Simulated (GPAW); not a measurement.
# O K edges of SrCrO3, MnPbO3 and KBiO3

How do the cations around the absorber shape the O K edge?

Each spectrum comes from a core-hole supercell calculation (GPAW, LDA (with +U on some cations), excited-electron core hole (neutral cell), supercells with 5.5 to 7.4 Å between holes, Gaussian full width 0.9 eV up to 4 eV, rising linearly to 3.5 eV at 25 eV, without spin-orbit coupling). Logs are left out.

## 1. The absorbers

| crystal | absorber's surroundings | own zero (eV) | rising edge (eV) | first and strongest maxima up to 24 eV above its own zero, eV (height) |
| --- | --- | --- | --- | --- |
| SrCrO3 (Pm-3m) | 2 Cr at 1.95 Å (linear, site symmetry 4/mmm) | 522.3 | 525.6 | 3.8 eV (1.05), 4.7 eV (1.06), 7.0 eV (2.02) and 14.6 eV (2.02) |
| MnPbO3 (Pm-3m) | 2 Mn at 1.96 Å (linear, site symmetry 4/mmm) | 523.9 | 523.9 | 0.6 eV (1.30), 3.5 eV (2.11), 10.9 eV (1.87) and 12.6 eV (1.73) |
| KBiO3 (Pm-3m) | 2 Bi at 2.14 Å (linear, site symmetry 4/mmm) | 522.6 | 522.9 | 1.0 eV (1.27), 6.5 eV (2.69), 8.3 eV (2.53) and 18.9 eV (1.06) |

The rising edge is the photon energy at which the scaled intensity first reaches 0.6 (total-energy differences, less 8.8 eV, the free-atom term for the hole's spin; none where the hole was spin-polarised); it carries a common error. In the free atom LDA prices this hole about 4 eV below PBE, which is itself good to a few eV.

## 2. The spectra

Energy from 522.3 eV, the lowest zero; each curve has a mean of 1 over its first 20 eV:

| E (eV) | SrCrO3 | MnPbO3 | KBiO3 |
| --- | --- | --- | --- |
| -2.00 | 0.00 | 0.00 | 0.00 |
| -1.25 | 0.00 | 0.00 | 0.00 |
| -0.50 | 0.00 | 0.00 | 0.01 |
| 0.25 | 0.00 | 0.00 | 0.27 |
| 1.00 | 0.00 | 0.06 | 1.05 |
| 1.75 | 0.00 | 0.82 | 1.06 |
| 2.50 | 0.03 | 1.17 | 0.48 |
| 3.25 | 0.63 | 0.28 | 0.22 |
| 4.00 | 1.00 | 1.10 | 0.07 |
| 4.75 | 1.05 | 2.00 | 0.07 |
| 5.50 | 0.76 | 2.00 | 0.59 |
| 6.25 | 1.65 | 1.03 | 2.02 |
| 7.00 | 2.02 | 0.26 | 2.66 |
| 7.75 | 1.89 | 0.04 | 2.30 |
| 8.50 | 1.44 | 0.00 | 2.52 |
| 9.25 | 0.78 | 0.01 | 2.13 |
| 10.00 | 0.52 | 0.09 | 1.37 |
| 10.75 | 0.61 | 0.42 | 1.14 |
| 11.50 | 0.83 | 1.16 | 0.97 |
| 12.25 | 1.23 | 1.81 | 0.82 |
| 13.00 | 1.64 | 1.78 | 0.69 |
| 13.75 | 1.90 | 1.70 | 0.47 |
| 14.50 | 2.01 | 1.70 | 0.30 |
| 15.25 | 1.89 | 1.35 | 0.30 |
| 16.00 | 1.46 | 0.99 | 0.45 |
| 16.75 | 0.95 | 0.91 | 0.66 |
| 17.50 | 0.60 | 0.93 | 0.85 |
| 18.25 | 0.50 | 0.99 | 0.98 |
| 19.00 | 0.57 | 1.08 | 1.06 |
| 19.75 | 0.72 | 1.15 | 1.04 |
| 20.50 | 0.87 | 1.10 | 0.90 |
| 21.25 | 0.97 | 0.96 | 0.73 |
| 22.00 | 0.97 | 0.78 | 0.64 |
| 22.75 | 0.89 | 0.61 | 0.64 |
| 23.50 | 0.76 | 0.48 | 0.69 |
| 24.25 | 0.64 | 0.41 | 0.77 |
| 25.00 | 0.56 | 0.39 | 0.88 |
| 25.75 | 0.50 | 0.41 | 1.03 |
| 26.50 | 0.48 | 0.45 | 1.21 |
| 27.25 | 0.48 | 0.49 | 1.36 |
| 28.00 | 0.52 | 0.52 | 1.47 |
| 28.75 | 0.58 | 0.53 | 1.52 |
| 29.50 | 0.64 | 0.53 | 1.52 |
| 30.25 | 0.70 | 0.53 | 1.47 |
| 31.00 | 0.76 | 0.54 | 1.38 |
| 31.75 | 0.82 | 0.58 | 1.25 |

## 3. Reading

After the best relative shift (up to 4 eV allowed) the most alike pair, MnPbO3 (Pm-3m) and SrCrO3 (Pm-3m), differs by 41 % r.m.s., the least alike, KBiO3 (Pm-3m) and SrCrO3 (Pm-3m), by 64 %. Between 0 and 20 eV on the axis shown, these two part most near 14.6 eV, where SrCrO3 (Pm-3m) is higher by 1.7. The rising edges span 2.7 eV, lowest for KBiO3 (Pm-3m). For SrCrO3 (Pm-3m): a K edge sees empty p states; the first features are O p mixed into the empty d states of the Cr neighbours, and the broad ones above probably into the cations' higher empty bands. For MnPbO3 (Pm-3m): a K edge sees empty p states; the first features are O p mixed into the empty d states of the Mn neighbours, and the broad ones above probably into the cations' higher empty bands. For KBiO3 (Pm-3m): a K edge sees empty p states on the absorber.

The hole lies in one spin channel, while the script sums the empty states of both and takes the lower zero; where the two channels are split, this blurs and shifts the curve. The spins start antiferromagnetically in a simple order, which needn't be the measured one; gap and edge can depend on it. Lifetime broadening is put in by hand, and intensities beyond about 20 eV depend on it. Meshes are coarse enough for small ripples in SrCrO3 (Pm-3m) and MnPbO3 (Pm-3m). No gap over 0.35 eV is found on the unit cell's mesh (right for a metal, a fault of the functional for a small-gap or correlated insulator) in SrCrO3 (Pm-3m), MnPbO3 (Pm-3m) and KBiO3 (Pm-3m). Some cells keep the holes under 6.5 Å apart, so shapes are probably not fully converged. The structures are entries of the Materials Project (computed), used as given.

Measured cost of this study's runs, whether or not they are used above (GPAW, cutoff 500 eV), on shared hosts:

| run | level | formula | atoms | k-mesh | spectrum's k-mesh | empty bands | core hole | hardware | wall time |
| --- | --- | --- | --- | --- | --- | --- | --- | --- | --- |
| SCF | LDA | KBiO3 | 5 | 6×6×6 | – | – | – | 4 MPI ranks of Arm Neoverse V2 | 12 s |
| SCF | LDA | KBiO3 | 20 | 4×4×4 | – | – | – | 4 MPI ranks of Arm Neoverse V2 | 2.1 min |
| core-level spectrum | LDA | KBiO3 | 20 | 4×4×4 | 5×5×5 | 189 | XCH | 4 MPI ranks of Arm Neoverse V2 | 12 min |
| SCF | LDA, spin-polarised | MnPbO3 | 10 | 5×5×5 | – | – | – | 4 MPI ranks of Arm Neoverse V2 | 2 min |
| SCF | LDA, spin-polarised | MnPbO3 | 10 | 4×4×4 | – | – | – | 4 MPI ranks of Arm Neoverse V2 | 2.1 min |
| core-level spectrum | LDA, spin-polarised | MnPbO3 | 10 | 4×4×4 | 5×5×5 | 84 | XCH | 4 MPI ranks of Arm Neoverse V2 | 7.9 min |
| SCF | LDA+U, spin-polarised | SrCrO3 | 10 | 5×5×5 | – | – | – | 4 MPI ranks of Arm Neoverse V1 | 2.1 min |
| SCF | LDA+U, spin-polarised | SrCrO3 | 10 | 4×4×4 | – | – | – | 4 MPI ranks of Arm Neoverse V1 | 90 s |
| core-level spectrum | LDA+U, spin-polarised | SrCrO3 | 10 | 4×4×4 | 5×5×5 | 83 | XCH | 4 MPI ranks of Arm Neoverse V1 | 3 min |

[Hosts, paths, dates, database ids (printed as entryN), source tags and the programs' standing remarks are cut or masked in the printed files.]
